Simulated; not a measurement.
**The substitutional impurity Sb_N in GaN (F-43m) at charge +1**

Aim: the structure, spin and electronic states of Sb_N in GaN (F-43m) with charge +1. The model is a cell of 54 host atoms with 1 N taken out and 1 Sb put in.

Program: an electronic-structure code. Level of theory: plane-wave PAW DFT, r2SCAN; relaxation and single points of a defect supercell at fixed charge in a uniform background. Results are calculated unless marked as measured.

### Step 1. Starting point

The cell holds 54 atoms: 27 Ga, 26 N and 1 Sb. Its edges and angles: a = 9.542 Å, b = 9.542 Å, c = 9.542 Å, α = 60.0°, β = 60.0°, γ = 60.0°. It derives from GaN (space group F-43m). Nearest the centre at fractional (0.417, 0.417, 0.417): Sb28 at 0.00 Å, Ga29 at 1.95 Å, Ga45 at 1.95 Å, Ga33 at 1.95 Å, Ga27 at 1.95 Å, N46 at 3.18 Å, N34 at 3.18 Å, N16 at 3.18 Å. The cell carries charge +1.

Structure file:

```xyz
54
Lattice="0.0000 6.7473 6.7473 6.7473 0.0000 6.7473 6.7473 6.7473 0.0000" Properties=species:S:1:pos:R:3 pbc="T T T"
Ga    0.0000    0.0000    0.0000
N     1.1245    1.1245    1.1245
Ga    2.2491    2.2491    0.0000
N     3.3736    3.3736    1.1245
Ga    4.4982    4.4982    0.0000
N     5.6227    5.6227    1.1245
Ga    2.2491    0.0000    2.2491
N     3.3736    1.1245    3.3736
Ga    4.4982    2.2491    2.2491
N     5.6227    3.3736    3.3736
Ga    6.7473    4.4982    2.2491
N     7.8718    5.6227    3.3736
Ga    4.4982    0.0000    4.4982
N     5.6227    1.1245    5.6227
Ga    6.7473    2.2491    4.4982
N     7.8718    3.3736    5.6227
Ga    8.9964    4.4982    4.4982
N    10.1209    5.6227    5.6227
Ga    0.0000    2.2491    2.2491
N     1.1245    3.3736    3.3736
Ga    2.2491    4.4982    2.2491
N     3.3736    5.6227    3.3736
Ga    4.4982    6.7473    2.2491
N     5.6227    7.8718    3.3736
Ga    2.2491    2.2491    4.4982
N     3.3736    3.3736    5.6227
Ga    4.4982    4.4982    4.4982
Sb    5.6227    5.6227    5.6227
Ga    6.7473    6.7473    4.4982
N     7.8718    7.8718    5.6227
Ga    4.4982    2.2491    6.7473
N     5.6227    3.3736    7.8718
Ga    6.7473    4.4982    6.7473
N     7.8718    5.6227    7.8718
Ga    8.9964    6.7473    6.7473
N    10.1209    7.8718    7.8718
Ga    0.0000    4.4982    4.4982
N     1.1245    5.6227    5.6227
Ga    2.2491    6.7473    4.4982
N     3.3736    7.8718    5.6227
Ga    4.4982    8.9964    4.4982
N     5.6227   10.1209    5.6227
Ga    2.2491    4.4982    6.7473
N     3.3736    5.6227    7.8718
Ga    4.4982    6.7473    6.7473
N     5.6227    7.8718    7.8718
Ga    6.7473    8.9964    6.7473
N     7.8718   10.1209    7.8718
Ga    4.4982    4.4982    8.9964
N     5.6227    5.6227   10.1209
Ga    6.7473    6.7473    8.9964
N     7.8718    7.8718   10.1209
Ga    8.9964    8.9964    8.9964
N    10.1209   10.1209   10.1209
```

Screening for the image-charge correction: ε∞ = 6.00, ε0 = 10.56, computed on the host (DFPT, PBEsol, on the r2SCAN cell), and a cell off the functional's own equilibrium shifts the ionic part.

The cell's shortest repeat is 9.5 Å.

Spin is on, and the cell's moment is fixed at 1 μB.

### Step 2. Relaxation, r2SCAN

Each atom starts 0.05 Å or so off its site in a random direction: a symmetric start keeps its symmetry, and would miss off-centre moves and Jahn–Teller distortions. Forces are taken on a 2×2×2 shifted mesh. The cell holds 1 electron fewer than the neutral one, with a uniform background that keeps it neutral on the whole. The electron count is odd, so at least one spin is unpaired; this run locks the moment at 1 μB.

File qp1_M1.relax/input.yaml:

```yaml
crystal:
  lattice:
    - [0.0, 6.74729083, 6.74729083]
    - [6.74729083, 0.0, 6.74729083]
    - [6.74729083, 6.74729083, 0.0]
  atoms:
    - { symbol: Ga, position: [0.0, 0.0, 0.0] }
    - { symbol: "N", position: [0.08333333, 0.08333333, 0.08333333] }
    - { symbol: Ga, position: [0.0, 0.0, 0.33333333] }
    - { symbol: "N", position: [0.08333333, 0.08333333, 0.41666667] }
    - { symbol: Ga, position: [0.0, 0.0, 0.66666667] }
    - { symbol: "N", position: [0.08333333, 0.08333333, 0.75] }
    - { symbol: Ga, position: [0.0, 0.33333333, 0.0] }
    - { symbol: "N", position: [0.08333333, 0.41666667, 0.08333333] }
    - { symbol: Ga, position: [0.0, 0.33333333, 0.33333333] }
    - { symbol: "N", position: [0.08333333, 0.41666667, 0.41666667] }
    - { symbol: Ga, position: [0.0, 0.33333333, 0.66666667] }
    - { symbol: "N", position: [0.08333333, 0.41666667, 0.75] }
    - { symbol: Ga, position: [0.0, 0.66666667, 0.0] }
    - { symbol: "N", position: [0.08333333, 0.75, 0.08333333] }
    - { symbol: Ga, position: [0.0, 0.66666667, 0.33333333] }
    - { symbol: "N", position: [0.08333333, 0.75, 0.41666667] }
    - { symbol: Ga, position: [0.0, 0.66666667, 0.66666667] }
    - { symbol: "N", position: [0.08333333, 0.75, 0.75] }
    - { symbol: Ga, position: [0.33333333, 0.0, 0.0] }
    - { symbol: "N", position: [0.41666667, 0.08333333, 0.08333333] }
    - { symbol: Ga, position: [0.33333333, 0.0, 0.33333333] }
    - { symbol: "N", position: [0.41666667, 0.08333333, 0.41666667] }
    - { symbol: Ga, position: [0.33333333, 0.0, 0.66666667] }
    - { symbol: "N", position: [0.41666667, 0.08333333, 0.75] }
    - { symbol: Ga, position: [0.33333333, 0.33333333, 0.0] }
    - { symbol: "N", position: [0.41666667, 0.41666667, 0.08333333] }
    - { symbol: Ga, position: [0.33333333, 0.33333333, 0.33333333] }
    - { symbol: Sb, position: [0.41666667, 0.41666667, 0.41666667] }
    - { symbol: Ga, position: [0.33333333, 0.33333333, 0.66666667] }
    - { symbol: "N", position: [0.41666667, 0.41666667, 0.75] }
    - { symbol: Ga, position: [0.33333333, 0.66666667, 0.0] }
    - { symbol: "N", position: [0.41666667, 0.75, 0.08333333] }
    - { symbol: Ga, position: [0.33333333, 0.66666667, 0.33333333] }
    - { symbol: "N", position: [0.41666667, 0.75, 0.41666667] }
    - { symbol: Ga, position: [0.33333333, 0.66666667, 0.66666667] }
    - { symbol: "N", position: [0.41666667, 0.75, 0.75] }
    - { symbol: Ga, position: [0.66666667, 0.0, 0.0] }
    - { symbol: "N", position: [0.75, 0.08333333, 0.08333333] }
    - { symbol: Ga, position: [0.66666667, 0.0, 0.33333333] }
    - { symbol: "N", position: [0.75, 0.08333333, 0.41666667] }
    - { symbol: Ga, position: [0.66666667, 0.0, 0.66666667] }
    - { symbol: "N", position: [0.75, 0.08333333, 0.75] }
    - { symbol: Ga, position: [0.66666667, 0.33333333, 0.0] }
    - { symbol: "N", position: [0.75, 0.41666667, 0.08333333] }
    - { symbol: Ga, position: [0.66666667, 0.33333333, 0.33333333] }
    - { symbol: "N", position: [0.75, 0.41666667, 0.41666667] }
    - { symbol: Ga, position: [0.66666667, 0.33333333, 0.66666667] }
    - { symbol: "N", position: [0.75, 0.41666667, 0.75] }
    - { symbol: Ga, position: [0.66666667, 0.66666667, 0.0] }
    - { symbol: "N", position: [0.75, 0.75, 0.08333333] }
    - { symbol: Ga, position: [0.66666667, 0.66666667, 0.33333333] }
    - { symbol: "N", position: [0.75, 0.75, 0.41666667] }
    - { symbol: Ga, position: [0.66666667, 0.66666667, 0.66666667] }
    - { symbol: "N", position: [0.75, 0.75, 0.75] }
  host:
    repeats: [3, 3, 3]
    atoms:
      - { symbol: Ga, position: [0.0, 0.0, 0.0] }
      - { symbol: "N", position: [0.25, 0.25, 0.25] }
total_charge: 1
basis:
  ecutwfc: 500
  xc_grid: 2
hamiltonian:
  xc: r2scan
  pseudopotentials: { kind: paw, paw: { folder: soft_1 } }
kpoints:
  mp_grid: { grid: [2, 2, 2], shift: [0.5, 0.5, 0.5] }
magnetization:
  spin_polarized: true
  initial_magnetization: 1
  spin_locking: { lock_magnetization: hard }
scf:
  occupations: { method: fixed }
  max_iter: 60
output:
  forces: true
  charged_corrections:
    epsilon: 6.0
    static_epsilon: 10.56
    defect_position: [0.416667, 0.416667, 0.416667]
relax:
  f_tol: 0.02
  max_steps: 80
  random_displacement: { amplitude: 0.05, seed: 7315 }
checkpoint:
  write: "../qp1_M1.relax.run"
  compress: false
  write_wavefunctions: true
  write_every: 100000
```

The run is started by

```bash
$ dft run input.yaml --threads 4 --pin off --max-ram 15073MiB --backend cpu --events-out ev --progress --plain --runs-dir out
```

Numbers of over 12 decimals in the logs are rounded to 6 here.

The log of the run:

```text
[... repeated set-up lines and file paths are left out, and long positions are rounded to six places ...]
Warning: This run holds its total moment fixed (magnetization.spin_locking.lock_magnetization: hard) and mixes its density by anderson or broyden (scf.mixing.algorithm, typed or taken by auto). [...]
Engine: dft, aarch64-unknown-linux-gnu
Pseudopotentials: kind: paw
Pseudopotential: Ga, paw, valence charge 13, recommended cutoff 500 eV (meta_gga), soft_1/Ga.paw
Pseudopotential: N, paw, valence charge 5, recommended cutoff 500 eV (meta_gga), soft_1/N.paw
Pseudopotential: Sb, paw, valence charge 15, recommended cutoff 500 eV (meta_gga), soft_1/Sb.paw
Functional definition: r2SCAN
  parameter k0 = 0.174
  parameter k1 = 0.065
  parameter a1 = 4.9479
  exchange = r2scan_x(k0 = k0, k1 = k1, a1 = a1)
  correlation = r2scan_c
Crystal: 54 atoms, lattice volume = 614.353 Å³
Basis set: ecut = 500 eV, 15593 PW (Γ), exchange–correlation on 144×144×144 points (8 copies of the dense FFT grid, shifted against one another)
Bands: 302, of which v1, the nominal top of the filled ones, is band 248 counted from 1 (247 counted from 0)
Symmetry: 1 space group operations
k-points: 4 of 8 (time reversal used)
Non-local potential: Ga, projectors of the file, l = 0: 2, l = 1: 2, l = 2: 3, l = 3: 1
Non-local potential: N, projectors of the file, l = 0: 2, l = 1: 2, l = 2: 1
Non-local potential: Sb, projectors of the file, l = 0: 2, l = 1: 2, l = 2: 2, l = 3: 1
PAW form: soft (Blöchl's): semilocal exchange-correlation on the pseudo side does not see the compensation charge
PAW frozen core: Ga, regenerated for the run's functional (the file was generated under x = pbe(κ = 0.804, μ = 0.219515), c = pbe(β = 0.066725))
PAW frozen core: N, regenerated for the run's functional (the file was generated under x = pbe(κ = 0.804, μ = 0.219515), c = pbe(β = 0.066725))
PAW frozen core: Sb, regenerated for the run's functional (the file was generated under x = pbe(κ = 0.804, μ = 0.219515), c = pbe(β = 0.066725))
PAW one-centre angular grid: Ga, 590 points (default); XC on 160 Gauss nodes
PAW one-centre angular grid: N, 302 points (default); XC on 160 Gauss nodes
PAW one-centre angular grid: Sb, 590 points (default); XC on 160 Gauss nodes
Initial density: superposition of atomic densities (chi_scale 0.1, normalization cell, long waves kept (reshape's long-wave potential 0.15 eV rms))
Starting moments: Σ|m| = 1 μB on 54 of 54 sites
Initial wavefunctions: pseudopotential atomic-orbital guess
Functional: x = r2scan, c = r2scan; τ floored in thin density (d = 2e-4 eV/Å³)
SCF iter   1: F=—  HF=-118878.408902 eV  |F-HF|=—  |Δ(HF+E_count)|=         —  Δρ=5.97e-2 (↑5.88e-2 ↓5.97e-2)  dr2=6.57e1  dr2_τ=1.81e0  dr2_m=3.75e-2  M=1.000 μB ∫|m|=1.031 μB  β_m=1.20  ethr=3.10e-3  ⟨swp⟩=4.8  Hψ=8336  notcnv=0  defer=406
preconditioner: auto → Resta (q_TF=auto, 2.632 Å⁻¹)  ε∞=4.2  [insulator: Δε(μ)=0.092 eV  Ē_g=18.490 eV  n_scr=168 (ndim 8)  ℏωp=33.3 eV  f_vac=0.000  ε∞_Penn≈4.2]
spin=Collinear: Resta preconditioning applied to the charge; magnetization (m = ρ↑ − ρ↓) channel mixes plain (no charge-response kernel on spin).
SCF iter   2: F=—  HF=-118867.507881 eV  |F-HF|=—  |Δ(HF+E_count)|=    1.09e1  Δρ=3.80e-2 (↑3.80e-2 ↓3.74e-2)  dr2=2.40e1  dr2_τ=9.28e-2  dr2_m=1.79e-3  M=1.000 μB ∫|m|=1.184 μB  β_m=1.20  ethr=3.10e-3  ⟨swp⟩=2.0  Hψ=4288  notcnv=0  defer=400  κ⁻¹=1.0e0(r=1)
SCF iter   3: F=—  HF=-118865.449731 eV  |F-HF|=—  |Δ(HF+E_count)|=    2.06e0  Δρ=1.71e-2 (↑1.66e-2 ↓1.71e-2)  dr2=4.13e0  dr2_τ=2.14e-2  dr2_m=1.84e-3  M=1.000 μB ∫|m|=1.251 μB  β_m=1.20  ethr=3.10e-3  ⟨swp⟩=2.6  Hψ=3971  notcnv=0  defer=403  κ⁻¹=7.6e-2(r=2)
SCF iter   4: F=—  HF=-118865.237770 eV  |F-HF|=—  |Δ(HF+E_count)|=   2.12e-1  Δρ=8.86e-3 (↑8.86e-3 ↓8.64e-3)  dr2=1.17e0  dr2_τ=1.04e-2  dr2_m=7.20e-4  M=1.000 μB ∫|m|=1.222 μB  β_m=1.20  ethr=8.34e-4  ⟨swp⟩=2.0  Hψ=2511  notcnv=0  defer=418  κ⁻¹=1.3e-2(r=3)
SCF iter   5: F=—  HF=-118865.159652 eV  |F-HF|=—  |Δ(HF+E_count)|=   7.81e-2  Δρ=2.57e-3 (↑2.57e-3 ↓2.29e-3)  dr2=9.16e-2  dr2_τ=5.98e-4  dr2_m=5.48e-4  M=1.000 μB ∫|m|=1.203 μB  β_m=1.20  ethr=2.37e-4  ⟨swp⟩=2.5  Hψ=4136  notcnv=0  defer=419  κ⁻¹=5.2e-4(r=4)
SCF iter   6: F=—  HF=-118865.196723 eV  |F-HF|=—  |Δ(HF+E_count)|=   3.71e-2  Δρ=1.83e-3 (↑1.51e-3 ↓1.83e-3)  dr2=3.55e-2  dr2_τ=1.81e-4  dr2_m=4.16e-4  M=1.000 μB ∫|m|=1.207 μB  β_m=1.20  ethr=1.85e-5  ⟨swp⟩=3.0  Hψ=3633  notcnv=0  defer=420  κ⁻¹=3.5e-4(r=5)
SCF iter   7: F=—  HF=-118865.216387 eV  |F-HF|=—  |Δ(HF+E_count)|=   1.97e-2  Δρ=8.82e-4 (↑8.82e-4 ↓8.02e-4)  dr2=8.79e-3  dr2_τ=5.36e-5  dr2_m=7.38e-5  M=1.000 μB ∫|m|=1.209 μB  β_m=1.20  ethr=7.17e-6  ⟨swp⟩=3.1  Hψ=3980  notcnv=0  defer=420  κ⁻¹=1.3e-4(r=6)
SCF iter   8: F=—  HF=-118865.219042 eV  |F-HF|=—  |Δ(HF+E_count)|=   2.65e-3  Δρ=3.09e-4 (↑2.83e-4 ↓3.09e-4)  dr2=1.04e-3  dr2_τ=9.31e-6  dr2_m=2.78e-5  M=1.000 μB ∫|m|=1.208 μB  β_m=1.20  ethr=1.78e-6  ⟨swp⟩=2.2  Hψ=4328  notcnv=0  defer=420  κ⁻¹=2.3e-5(r=7)
SCF iter   9: F=—  HF=-118865.219033 eV  |F-HF|=—  |Δ(HF+E_count)|=   8.55e-6  Δρ=1.11e-4 (↑9.73e-5 ↓1.11e-4)  dr2=1.89e-4  dr2_τ=1.65e-6  dr2_m=1.16e-6  M=1.000 μB ∫|m|=1.208 μB  β_m=1.20  ethr=2.11e-7  ⟨swp⟩=2.0  Hψ=3839  notcnv=0  defer=420  κ⁻¹=4.0e-6(r=8)
[...]
relax step  16: F+E_penalty+E_count = -118880.04425752 eV  Δ(F+E_penalty+E_count) = -9.763e-5 eV  max|allowed force component| = 2.071e-2 eV/Å  Δτ_max = 0.0063 Å  (10 SCF iters, accepted)
[...]
relax step  17: F+E_penalty+E_count = -118880.04430195 eV  Δ(F+E_penalty+E_count) = -4.443e-5 eV  max|allowed force component| = 9.659e-3 eV/Å  Δτ_max = 0.0013 Å  (7 SCF iters, accepted)
NSCF: frozen V_eff on 4 k-points
the band table was solved once a step of the walk had ended and its energy, with any forces and stress, was formed, with the checks that follow a solve (9258 applications of the Hamiltonian). They found nothing against the state; [...]
iter 1 solved again at ethr=8.83e-12 eV; its pass at ethr=3.10e-3 eV (dr2=4.37e-8 eV) is discarded
SCF iter   1: F=—  HF=-118880.044302 eV  |F-HF|=—  |Δ(HF+E_count)|=         —  Δρ=1.49e-6 (↑1.49e-6 ↓1.43e-6)  dr2=4.37e-8  dr2_τ=2.47e-10  dr2_m=3.91e-10  M=1.000 μB ∫|m|=1.149 μB  β_m=1.20  ethr=8.83e-12  ⟨swp⟩=1.0  Hψ=6728  notcnv=0
SCF iter   2: F=-118880.044302 eV  HF=-118880.044302 eV  |F-HF|=6.78e-9  |Δ(HF+E_count)|=   8.73e-9  Δρ=1.10e-6 (↑1.10e-6 ↓1.09e-6)  dr2=2.52e-8  dr2_τ=1.13e-10  dr2_m=4.51e-11  M=1.000 μB ∫|m|=1.149 μB  ethr=8.83e-12  ⟨swp⟩=3.0  Hψ=5940  notcnv=0
SCF 18 converged in 2 iterations: F = -118880.044302 eV  dr2 = 2.52e-8
NSCF: frozen V_eff on 4 k-points
the band table was solved once a step of the walk had ended and its energy, with any forces and stress, was formed, with the checks that follow a solve (7221 applications of the Hamiltonian). They found nothing against the state; [...]
SCF converged after 2 iterations
Stability not checked: this state was not tested for a lower state beside it, because the mixer in use, unlike msr1, does not test its closes by its own steps (another_mixer; see scf.mixing.algorithm and scf.lower_state_search)
Magnetization: 1.0000 μB (248.0000 up, 247.0000 down)
Absolute magnetization: 1.1516 μB (∫|ρ↑−ρ↓|, with the PAW one-centre terms)
Spin contamination: 0.0030 ħ² per cell (⟨S²⟩ above its minimum at these occupations)
Per-site moments (μB) at R_I (Å): [(-1.1039523926319357e-5, 0.802521), (0.000320684, 0.801107), (0.0023444, 0.784623), [... 51 left out ...]
Free energy (F): -118880.044302 eV
Harris-Foulkes:  -118880.044302 eV  (|F-HF|=6.78e-9)
Internal energy: -118880.044302 eV  (E = F + TS)
E sigma→0 (E₀):  -118880.044302 eV
Fermi energy:    11.016955 (↑ 10.711310, ↓ 11.016955) eV
--- Per-component energies (eV) ---
  E_band       = -360.179172
  E_kinetic    = 6547.849721
  E_local      = -38917.347622  (includes V_loc(G=0)·N_el)
  E_nonlocal   = -1076.194972
  E_hartree    = 24611.405192
  E_xc         = -3163.497260
  E_vxc        = -3797.489948  (∫ρ·V_xc dr)
  E_paw        = -62250.441857  (= ΣΔE_a)
  E_vpaw       = -12546.863970  (= ΣTr[D̂ρ^β])
  E_aug_tail   = 0.000628  (compensation charges beyond the density's cutoff)
  E_vtau       = 207.056788  (kinetic-family band-sum trace: ∫τ·v_τ [+ j·A + Jᵃ·Aᵃ] dr)
  E_ewald      = -44613.922740
  E_core_change = -17.895392  (= ΣΔE_core)
  E_smearing   = -0.000000  (= −TS)
  E_closure    = -0.000000  (closes the sum)
  E_deformation_potential = 18.646595  (in the stress; not in F)
  Σ components = -118880.044302   (vs F -118880.044302, Δ=0.00e0)
--- Forces (eV/Å), atoms counted from 1 ---
  atom   1  Ga     0.00075002    -0.00021105    -0.00000363
  atom   2  N      0.00010878     0.00019702    -0.00137515
  [... 9 atoms left out ...]
  atom  12  N      0.00074092     0.00051611    -0.00184374
  [... 3 atoms left out ...]
  atom  16  N     -0.00364291     0.00491551     0.00051706
  [... 10 atoms left out ...]
  atom  27  Ga     0.00228767    -0.00227237     0.00726901
  atom  28  Sb    -0.00691473     0.00031332    -0.00886607
  atom  29  Ga     0.00046151    -0.00302223    -0.00106842
  atom  30  N      0.00384049     0.00400291     0.00173710
  [... 2 atoms left out ...]
  atom  33  Ga    -0.00401492    -0.00961520     0.00732643
  atom  34  N      0.00208236     0.00191153    -0.00159995
  [... 10 atoms left out ...]
  atom  45  Ga    -0.00465809    -0.00765320     0.00585346
  atom  46  N      0.00147044     0.00349375     0.00123018
  [... 8 atoms left out ...]
  max |Σ_I F_I| component: 2.58e-3 eV/Å
--- Charged-cell corrections in eV (Makov–Payne, q = +1.000 e, ε = 10.560) ---
  F (periodic)     = -118880.044302  (uncorrected; the corrections below are reported, never added to it)
  E_corr1          = +0.231646  (monopole, q²α_M/2εL)
  F Makov-Payne    = -118879.812656  (F + E_corr1; no measured alignment; for a localised charge, not one spread in a band: unchecked)
  no potential alignment in this run, which stands beside a crystal: run the host's input off dft write-host-input, and read the two finished runs by dft place-levels (neither reads a slab, a wire or a sheet, whose cell leaves a vacuum)
--- Band table (eV; the first three rows and the last of 8) ---
  k-point 0 ↑: bands = ["-17.8291", "-17.8214", "-17.7196", "-17.7056", [... 294 left out ...] "19.4995", "19.5070", "19.7995", "20.3536"]
  k-point 1 ↑: bands = ["-17.8291", "-17.8214", "-17.7196", "-17.7056", [... 294 left out ...] "19.1726", "19.3335", "19.5061", "19.8047"]
  [... further k-points left out ...]
--- Relaxed structure (17 steps of the walk, 14 accepted, 0 SCFs on fresh bases) ---
  F+E_penalty+E_count = -118880.04430195 eV   max|allowed force component| = 9.659e-3 eV/Å
  atoms:
    - { symbol: Ga, position: [-0.000686, 9.657133017284772e-5, -0.000475] }
    - { symbol: N, position: [0.082798, 0.084156, 0.082840] }
    [... 9 atoms left out ...]
    - { symbol: N, position: [0.076824, 0.418038, 0.754467] }
    [... 3 atoms left out ...]
    - { symbol: N, position: [0.074502, 0.756904, 0.417717] }
    [... 10 atoms left out ...]
    - { symbol: Ga, position: [0.316112, 0.316679, 0.316447] }
    - { symbol: Sb, position: [0.415698, 0.417669, 0.415612] }
    - { symbol: Ga, position: [0.318237, 0.315829, 0.719909] }
    - { symbol: N, position: [0.418044, 0.418656, 0.756588] }
    [... 2 atoms left out ...]
    - { symbol: Ga, position: [0.316145, 0.719531, 0.317220] }
    - { symbol: N, position: [0.417592, 0.757893, 0.417846] }
    [... 10 atoms left out ...]
    - { symbol: Ga, position: [0.719502, 0.315415, 0.318924] }
    - { symbol: N, position: [0.756543, 0.418574, 0.418229] }
    [... 8 atoms left out ...]
```

Wall time 45 min (4 threads of Arm Neoverse V1, shared host); peak memory 6.3 GiB.

Relaxation path:

```
step  energy less that of the first step (eV)  largest force component (eV/Å)
   1                                   0.0000                         12.3081
   2                                 -10.1790                          5.4760
   3                                 -14.3857                          1.5072
   4                                 -14.2723                          1.4483
   5                                 -14.8211                          0.1386
   6                                 -14.8214                          0.0847
   7                                 -14.8246                          0.0158
   8                                 -14.8246                          0.0161
   9                                 -14.8246                          0.0061
  10                                 -14.8247                          0.0070
  11                                 -14.8247                          0.0112
  12                                 -14.8247                          0.0322
  13                                 -14.8248                          0.0138
  14                                 -14.6977                          0.6418
  15                                 -14.8248                          0.0122
  16                                 -14.8249                          0.0207
  17                                 -14.8249                          0.0097
```

Relaxation steps 4, 12, 14 were tried and not accepted.

The atoms that moved most (Å, from the sites as typed, ahead of the random displacement, the mean shift of all atoms taken out):

```
atom      dx      dy      dz  length
Ga29   0.237   0.258  -0.222   0.415
Ga45  -0.222   0.260   0.234   0.414
Ga33   0.244  -0.224   0.239   0.408
Ga27  -0.230  -0.229  -0.231   0.398
 N34   0.058   0.015   0.058   0.083
 N22  -0.058   0.010  -0.057   0.082
 N10   0.012  -0.058  -0.056   0.082
 N26  -0.056  -0.058   0.012   0.082
```

The largest force component ends at 0.0097 eV/Å, within the tolerance of 0.02 eV/Å. The energy fell by 14.82 eV, counted from the randomly displaced start.

Neighbours of Sb28 at the end:

```
atom  distance (Å)
Ga27         2.335
Ga33         2.352
Ga45         2.367
Ga29         2.371
 N44         3.230
 N12         3.233
 N32         3.241
 N16         3.246
 N26         3.250
 N10         3.251
 N24         3.254
 N40         3.257
 N22         3.258
 N34         3.266
 N46         3.269
 N30         3.270
```

[end of part 1 of 2]

[Logs are printed without paths, hosts, clocks, repeated set-up lines and the standing remarks that a program may print on its own settings, such as how far it seeks lower states.]

[Hosts, paths, dates, database ids (printed as entryN), source tags and the programs' standing remarks are cut or masked in the printed files.]

[A defect's name tells the site on which it was built; relaxed atoms can leave that site.]

[For some hosts the program warned that the k-mesh of the response run may be too coarse for force constants and the static dielectric constant; such warnings are not shown here.]
